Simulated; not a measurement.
**V_F-H in LiF (Fm-3m), charge 0**

One charge state (0) of a complex in LiF (Fm-3m), run in a cell of 64 host atoms with 1 F taken out and 1 H put in.

Calculated with an electronic-structure code; plane-wave PAW DFT, PBEsol; relaxation and single points of a defect supercell.

### Step 1. The structure

The cell holds 64 atoms: 32 Li, 31 F and 1 H. Its edges and angles: a = 8.013 Å, b = 8.013 Å, c = 8.013 Å, α = 90.0°, β = 90.0°, γ = 90.0°. It derives from LiF (space group Fm-3m). Nearest the centre at fractional (0.250, 0.500, 0.500): H64 at 0.34 Å, Li56 at 2.00 Å, Li28 at 2.00 Å, Li27 at 2.00 Å, Li25 at 2.00 Å, Li12 at 2.00 Å, Li19 at 2.00 Å, F52 at 2.83 Å.

Coordinates:

```xyz
64
Lattice="8.0132 0.0000 0.0000 0.0000 8.0132 0.0000 0.0000 0.0000 8.0132" Properties=species:S:1:pos:R:3 pbc="T T T"
Li    0.0000    0.0000    0.0000
Li    0.0000    2.0033    2.0033
Li    2.0033    0.0000    2.0033
Li    2.0033    2.0033    0.0000
F     0.0000    0.0000    2.0033
F     0.0000    2.0033    0.0000
F     2.0033    0.0000    0.0000
F     2.0033    2.0033    2.0033
Li    0.0000    0.0000    4.0066
Li    0.0000    2.0033    6.0099
Li    2.0033    0.0000    6.0099
Li    2.0033    2.0033    4.0066
F     0.0000    0.0000    6.0099
F     0.0000    2.0033    4.0066
F     2.0033    0.0000    4.0066
F     2.0033    2.0033    6.0099
Li    0.0000    4.0066    0.0000
Li    0.0000    6.0099    2.0033
Li    2.0033    4.0066    2.0033
Li    2.0033    6.0099    0.0000
F     0.0000    4.0066    2.0033
F     0.0000    6.0099    0.0000
F     2.0033    4.0066    0.0000
F     2.0033    6.0099    2.0033
Li    0.0000    4.0066    4.0066
Li    0.0000    6.0099    6.0099
Li    2.0033    4.0066    6.0099
Li    2.0033    6.0099    4.0066
F     0.0000    4.0066    6.0099
F     0.0000    6.0099    4.0066
F     2.0033    6.0099    6.0099
Li    4.0066    0.0000    0.0000
Li    4.0066    2.0033    2.0033
Li    6.0099    0.0000    2.0033
Li    6.0099    2.0033    0.0000
F     4.0066    0.0000    2.0033
F     4.0066    2.0033    0.0000
F     6.0099    0.0000    0.0000
F     6.0099    2.0033    2.0033
Li    4.0066    0.0000    4.0066
Li    4.0066    2.0033    6.0099
Li    6.0099    0.0000    6.0099
Li    6.0099    2.0033    4.0066
F     4.0066    0.0000    6.0099
F     4.0066    2.0033    4.0066
F     6.0099    0.0000    4.0066
F     6.0099    2.0033    6.0099
Li    4.0066    4.0066    0.0000
Li    4.0066    6.0099    2.0033
Li    6.0099    4.0066    2.0033
Li    6.0099    6.0099    0.0000
F     4.0066    4.0066    2.0033
F     4.0066    6.0099    0.0000
F     6.0099    4.0066    0.0000
F     6.0099    6.0099    2.0033
Li    4.0066    4.0066    4.0066
Li    4.0066    6.0099    6.0099
Li    6.0099    4.0066    6.0099
Li    6.0099    6.0099    4.0066
F     4.0066    4.0066    6.0099
F     4.0066    6.0099    4.0066
F     6.0099    4.0066    4.0066
F     6.0099    6.0099    6.0099
H     2.0033    3.6713    4.0066
```

Screening for the image-charge correction: ε∞ = 2.09, ε0 = 9.46, from a response run on this crystal (DFPT, PBEsol) at that run's own cell.

The cell's shortest repeat is 8.0 Å.

### Step 2. Relaxation, PBEsol

Each atom starts 0.05 Å or so off its site in a random direction: a symmetric start keeps its symmetry, and would miss off-centre moves and Jahn–Teller distortions. Forces are taken at one point at (¼, ¼, ¼).

Contents of q0.relax/input.yaml:

```yaml
crystal:
  lattice:
    - [4.0065877, 0.0, 0.0]
    - [0.0, 4.0065877, 0.0]
    - [0.0, 0.0, 4.0065877]
  atoms:
    - { symbol: Li, position: [0.0, 0.0, 0.0] }
    - { symbol: Li, position: [0.0, 0.5, 0.5] }
    - { symbol: Li, position: [0.5, 0.0, 0.5] }
    - { symbol: Li, position: [0.5, 0.5, 0.0] }
    - { symbol: F, position: [0.0, 0.0, 0.5] }
    - { symbol: F, position: [0.0, 0.5, 0.0] }
    - { symbol: F, position: [0.5, 0.0, 0.0] }
    - { symbol: F, position: [0.5, 0.5, 0.5] }
  supercell: [2, 2, 2]
  defects:
    - { vacancy: 30 }
    - { interstitial: { symbol: H, position: [0.25, 0.458158, 0.5] } }
basis:
  ecutwfc: 420
  xc_grid: 2
hamiltonian:
  xc: pbesol
  pseudopotentials: { kind: paw, paw: { folder: soft_1 }, xc_functional: pbe }
kpoints:
  mp_grid: { grid: [1, 1, 1], shift: [0.25, 0.25, 0.25] }
scf:
  occupations: { method: fixed }
  max_iter: 60
output:
  forces: true
  charged_corrections:
    epsilon: 2.09
    static_epsilon: 9.46
    defect_position: [0.25, 0.5, 0.5]
relax:
  f_tol: 0.02
  max_steps: 80
  random_displacement: { amplitude: 0.05, seed: 3273 }
checkpoint:
  write: "../q0.relax.run"
  compress: false
  write_wavefunctions: true
  write_every: 100000
```

Started as:

```bash
$ dft run input.yaml --threads 8 --pin off --max-ram 15073MiB --backend cpu --events-out ev --progress --plain --runs-dir out
```

Numbers of over 12 decimals in the logs are rounded to 6 here.

What it wrote:

```text
[... repeated set-up lines and file paths are left out, and long positions are rounded to six places ...]
Engine: dft, x86_64-unknown-linux-gnu
Pseudopotentials: kind: paw
Pseudopotential: Li, paw, valence charge 3, recommended cutoff 420 eV (normal), soft_1/Li.paw
Pseudopotential: F, paw, valence charge 7, recommended cutoff 420 eV (normal), soft_1/F.paw
Pseudopotential: H, paw, valence charge 1, recommended cutoff 420 eV (normal), soft_1/H.paw
Functional definition: PBEsol
  exchange = pbesol_x
  correlation = pbesol_c
Crystal: 64 atoms, lattice volume = 514.534 Å³
Basis set: ecut = 420 eV, 10059 PW (Γ), exchange–correlation on 108×108×108 points (8 copies of the dense FFT grid, shifted against one another)
Bands: 221, of which v1, the nominal top of the filled ones, is band 157 counted from 1 (156 counted from 0)
Symmetry: 1 space group operations
k-points: 1
Non-local potential: Li, projectors of the file, l = 0: 3, l = 1: 2, l = 2: 1
Non-local potential: F, projectors of the file, l = 0: 2, l = 1: 2, l = 2: 1
Non-local potential: H, projectors of the file, l = 0: 2, l = 1: 1
PAW form: soft (Blöchl's): semilocal exchange-correlation on the pseudo side does not see the compensation charge
PAW frozen core: F, regenerated for the run's functional, and the local potential with it (the file was generated under x = pbe(κ = 0.804, μ = 0.219515), c = pbe(β = 0.066725))
PAW one-centre angular grid: Li, 110 points (default); XC on 64 Gauss nodes
PAW one-centre angular grid: F, 110 points (default); XC on 64 Gauss nodes
PAW one-centre angular grid: H, 110 points (default); XC on 64 Gauss nodes
Initial density: superposition of atomic densities (chi_scale 0.1, normalization cell, long waves kept (reshape's long-wave potential 0.45 eV rms))
Initial wavefunctions: pseudopotential atomic-orbital guess
Functional: x = pbesol(κ = 0.804, μ = 0.123457), c = pbesol(β = 0.046)
SCF iter   1: F=—  HF=-31421.873045 eV  |F-HF|=—  |Δ(HF+E_count)|=         —  Δρ=6.87e-2  dr2=1.69e1  ethr=3.10e-3  ⟨swp⟩=4.0  Hψ=661  notcnv=0  defer=61
preconditioner: auto → Resta (q_TF=auto, 2.513 Å⁻¹)  ε∞=2.8  [insulator: Δε(μ)=7.134 eV  Ē_g=19.556 eV  n_scr=146 (ndim 8)  ℏωp=25.9 eV  f_vac=0.000  ε∞_Penn≈2.8]
SCF iter   2: F=—  HF=-31421.677989 eV  |F-HF|=—  |Δ(HF+E_count)|=   1.95e-1  Δρ=3.53e-2  dr2=4.22e0  ethr=3.10e-3  ⟨swp⟩=2.0  Hψ=302  notcnv=0  defer=60
SCF iter   3: F=—  HF=-31422.191621 eV  |F-HF|=—  |Δ(HF+E_count)|=   5.14e-1  Δρ=1.39e-2  dr2=7.22e-1  ethr=1.34e-3  ⟨swp⟩=3.0  Hψ=358  notcnv=0  defer=60
SCF iter   4: F=—  HF=-31422.160043 eV  |F-HF|=—  |Δ(HF+E_count)|=   3.16e-2  Δρ=2.61e-3  dr2=2.11e-2  ethr=2.30e-4  ⟨swp⟩=2.0  Hψ=289  notcnv=0  defer=61
SCF iter   5: F=—  HF=-31422.175524 eV  |F-HF|=—  |Δ(HF+E_count)|=   1.55e-2  Δρ=8.80e-4  dr2=2.26e-3  ethr=6.72e-6  ⟨swp⟩=2.0  Hψ=331  notcnv=0  defer=61
SCF iter   6: F=—  HF=-31422.175785 eV  |F-HF|=—  |Δ(HF+E_count)|=   2.61e-4  Δρ=2.44e-4  dr2=1.93e-4  ethr=7.18e-7  ⟨swp⟩=2.0  Hψ=348  notcnv=0  defer=62
SCF iter   7: F=-31422.175822 eV  HF=-31422.175816 eV  |F-HF|=5.40e-6  |Δ(HF+E_count)|=   3.10e-5  Δρ=4.60e-5  dr2=9.50e-6  ethr=3.18e-9  ⟨swp⟩=2.0  Hψ=672  notcnv=0
SCF 1 converged in 7 iterations: F = -31422.175822 eV  dr2 = 9.50e-6
  greatest PAW one-centre occupation: 1.000 electrons in one spin orbital (limit 2), on the Li atom at site 11 (counted from 0), in its partial waves of l = 0
relax step   1: F+E_penalty+E_count = -31422.17582161 eV  Δ(F+E_penalty+E_count) = +0.000e0 eV  max|allowed force component| = 1.432e0 eV/Å  Δτ_max = 0.0000 Å  (7 SCF iters, dr2 threshold 1.00e-5 eV, accepted)
[... the SCF cycles and remarks between the steps are left out from here to the last step ...]
relax step   2: F+E_penalty+E_count = -31422.55038771 eV  Δ(F+E_penalty+E_count) = -3.746e-1 eV  max|allowed force component| = 5.447e-1 eV/Å  Δτ_max = 0.1949 Å  (5 SCF iters, dr2 threshold 1.00e-4 eV, accepted)
relax step   3: F+E_penalty+E_count = -31422.77188263 eV  Δ(F+E_penalty+E_count) = -2.215e-1 eV  max|allowed force component| = 2.506e-2 eV/Å  Δτ_max = 0.1504 Å  (5 SCF iters, dr2 threshold 1.85e-5 eV, accepted)
relax step   4: F+E_penalty+E_count = -31422.77188577 eV  Δ(F+E_penalty+E_count) = -3.143e-6 eV  max|allowed force component| = 2.512e-2 eV/Å  Δτ_max = 0.0000 Å  (5 SCF iters, accepted)
SCF iter   1: F=—  HF=-31422.772073 eV  |F-HF|=—  |Δ(HF+E_count)|=         —  Δρ=8.63e-4  dr2=1.49e-3  ethr=7.40e-6  ⟨swp⟩=5.0  Hψ=405  notcnv=0  defer=62
SCF iter   2: F=—  HF=-31422.772606 eV  |F-HF|=—  |Δ(HF+E_count)|=   5.33e-4  Δρ=4.57e-4  dr2=4.66e-4  ethr=4.76e-7  ⟨swp⟩=1.0  Hψ=229  notcnv=0  defer=61
SCF iter   3: F=—  HF=-31422.772825 eV  |F-HF|=—  |Δ(HF+E_count)|=   2.19e-4  Δρ=9.20e-5  dr2=2.57e-5  ethr=1.48e-7  ⟨swp⟩=2.0  Hψ=257  notcnv=0  defer=56
SCF iter   4: F=—  HF=-31422.773569 eV  |F-HF|=—  |Δ(HF+E_count)|=   7.44e-4  Δρ=3.66e-5  dr2=3.32e-6  ethr=8.18e-9  ⟨swp⟩=2.0  Hψ=325  notcnv=0  defer=61
SCF iter   5: F=—  HF=-31422.773571 eV  |F-HF|=—  |Δ(HF+E_count)|=   2.17e-6  Δρ=2.15e-5  dr2=1.25e-6  ethr=1.06e-9  ⟨swp⟩=2.0  Hψ=310  notcnv=0  defer=61
SCF iter   6: F=-31422.773571 eV  HF=-31422.773571 eV  |F-HF|=1.28e-8  |Δ(HF+E_count)|=   1.51e-7  Δρ=2.79e-6  dr2=3.32e-8  ethr=3.18e-11  ⟨swp⟩=3.0  Hψ=667  notcnv=0
SCF 5 converged in 6 iterations: F = -31422.773571 eV  dr2 = 3.32e-8
relax step   5: F+E_penalty+E_count = -31422.77357079 eV  Δ(F+E_penalty+E_count) = -1.685e-3 eV  max|allowed force component| = 1.971e-3 eV/Å  Δτ_max = 0.0085 Å  (6 SCF iters, accepted)
NSCF: frozen V_eff on 1 k-points
the band table was solved once a step of the walk had ended and its energy, with any forces and stress, was formed, with the checks that follow a solve (1029 applications of the Hamiltonian). They found nothing against the state; [...]
SCF converged after 6 iterations
Free energy (F): -31422.773571 eV
Harris-Foulkes:  -31422.773571 eV  (|F-HF|=1.28e-8)
Internal energy: -31422.773571 eV  (E = F + TS)
E sigma→0 (E₀):  -31422.773571 eV
Fermi energy:    3.073381 eV
--- Per-component energies (eV) ---
  E_band       = -3720.921052
  E_kinetic    = 6715.287180
  E_local      = -20585.817888  (includes V_loc(G=0)·N_el)
  E_nonlocal   = 2093.535639
  E_hartree    = 7152.595837
  E_xc         = -2679.252863
  E_vxc        = -3461.418524  (∫ρ·V_xc dr)
  E_paw        = -6871.168924  (= ΣΔE_a)
  E_vpaw       = -2787.728789  (= ΣTr[D̂ρ^β])
  E_aug_tail   = 0.029862  (compensation charges beyond the density's cutoff)
  E_ewald      = -17249.298138
  E_core_change = 1.315723  (= ΣΔE_core)
  E_smearing   = -0.000000  (= −TS)
  E_closure    = 0.000000  (closes the sum)
  Σ components = -31422.773571   (vs F -31422.773571, Δ=0.00e0)
--- Forces (eV/Å), atoms counted from 1 ---
  atom   1  Li     0.00002980    -0.00075431     0.00019198
  atom   2  Li    -0.00018750     0.00001889    -0.00016843
  [... 9 atoms left out ...]
  atom  12  Li    -0.00009088     0.00054443    -0.00041037
  [... 6 atoms left out ...]
  atom  19  Li    -0.00057014    -0.00012660    -0.00002101
  [... 5 atoms left out ...]
  atom  25  Li     0.00033733    -0.00009394    -0.00012865
  [... 1 atom left out ...]
  atom  27  Li    -0.00013815     0.00020765    -0.00017643
  atom  28  Li    -0.00006538    -0.00004733     0.00001758
  [... 16 atoms left out ...]
  atom  45  F     -0.00151361     0.00190072    -0.00031376
  [... 6 atoms left out ...]
  atom  52  F     -0.00197078    -0.00014057     0.00162258
  [... 3 atoms left out ...]
  atom  56  Li    -0.00074469     0.00026303    -0.00015174
  [... 3 atoms left out ...]
  atom  60  F     -0.00159256    -0.00025195    -0.00172549
  [... 3 atoms left out ...]
  atom  64  H     -0.00001499     0.00090554    -0.00004200
  max |Σ_I F_I| component: 3.52e-4 eV/Å
--- Band table (eV) ---
  k-point 0: bands = ["-39.2945", "-39.2743", "-39.2743", "-39.2687", [... 213 left out ...] "18.8332", "18.8333", "18.8811", "18.9399"]
--- Relaxed structure (5 steps of the walk, 5 accepted, 0 SCFs on fresh bases) ---
  F+E_penalty+E_count = -31422.77357079 eV   max|allowed force component| = 1.971e-3 eV/Å
  atoms:
    - { symbol: Li, position: [-7.26630166503286e-5, -0.001033, -0.000138] }
    - { symbol: Li, position: [0.000204, 0.249114, 0.250082] }
    [... 9 atoms left out ...]
    - { symbol: Li, position: [0.249975, 0.247886, 0.499877] }
    [... 6 atoms left out ...]
    - { symbol: Li, position: [0.250001, 0.498898, 0.248879] }
    [... 5 atoms left out ...]
    - { symbol: Li, position: [-0.001007, 0.498893, 0.499860] }
    [... 1 atom left out ...]
    - { symbol: Li, position: [0.250043, 0.498951, 0.750904] }
    - { symbol: Li, position: [0.250045, 0.749923, 0.499917] }
    [... 16 atoms left out ...]
    - { symbol: F, position: [0.500088, 0.248828, 0.499893] }
    [... 6 atoms left out ...]
    - { symbol: F, position: [0.500104, 0.498927, 0.249809] }
    [... 3 atoms left out ...]
    - { symbol: Li, position: [0.501066, 0.498944, 0.499924] }
    [... 3 atoms left out ...]
    - { symbol: F, position: [0.500096, 0.498949, 0.749973] }
    [... 3 atoms left out ...]
    - { symbol: H, position: [0.250021, 0.498878, 0.499890] }
```

Run time: 6.3 s. Hardware: 8 threads of Intel Xeon 6975P-C (Granite Rapids), shared host; peak memory 1.1 GiB; 38 s of CPU time.

Relaxation path:

```tsv
step	energy less that of the first step (eV)	largest force component (eV/Å)
1	0.0000	1.4322
2	-0.3746	0.5447
3	-0.5961	0.0251
4	-0.5961	0.0251
5	-0.5977	0.0020
```

The atoms that moved most (Å, from the sites as typed, ahead of the random displacement, the mean shift of all atoms taken out):

```tsv
atom	dx	dy	dz	length
H64	0.000	0.330	0.000	0.330
Li12	0.000	-0.014	0.000	0.014
Li56	0.009	-0.005	0.000	0.010
Li25	-0.008	-0.006	0.000	0.010
Li19	0.000	-0.005	-0.008	0.010
Li27	0.000	-0.005	0.008	0.010
Li49	-0.002	-0.007	0.002	0.007
Li26	0.002	-0.007	-0.002	0.007
```

The largest force component ends at 0.0020 eV/Å, within the tolerance of 0.02 eV/Å. The energy fell by 0.60 eV, counted from the randomly displaced start.

The atoms nearest to the centre after the run:

```tsv
atom	distance (Å)
H64	0.009
Li28	2.003
Li27	2.011
Li25	2.011
Li56	2.012
Li19	2.012
Li12	2.020
F31	2.827
F30	2.828
F61	2.828
F24	2.829
F29	2.833
F60	2.833
F21	2.835
F52	2.835
F16	2.839
```

Neighbours of the added atoms: H64: Li12 2.01, Li19 2.01, Li27 2.01 Å.

[end of part 1 of 2]

[Logs are printed without paths, hosts, clocks, repeated set-up lines and the standing remarks that a program may print on its own settings, such as how far it seeks lower states.]

[Hosts, paths, dates, database ids (printed as entryN), source tags and the programs' standing remarks are cut or masked in the printed files.]

[A defect's name tells the site on which it was built; relaxed atoms can leave that site.]

[For some hosts the program warned that the k-mesh of the response run may be too coarse for force constants and the static dielectric constant; such warnings are not shown here.]
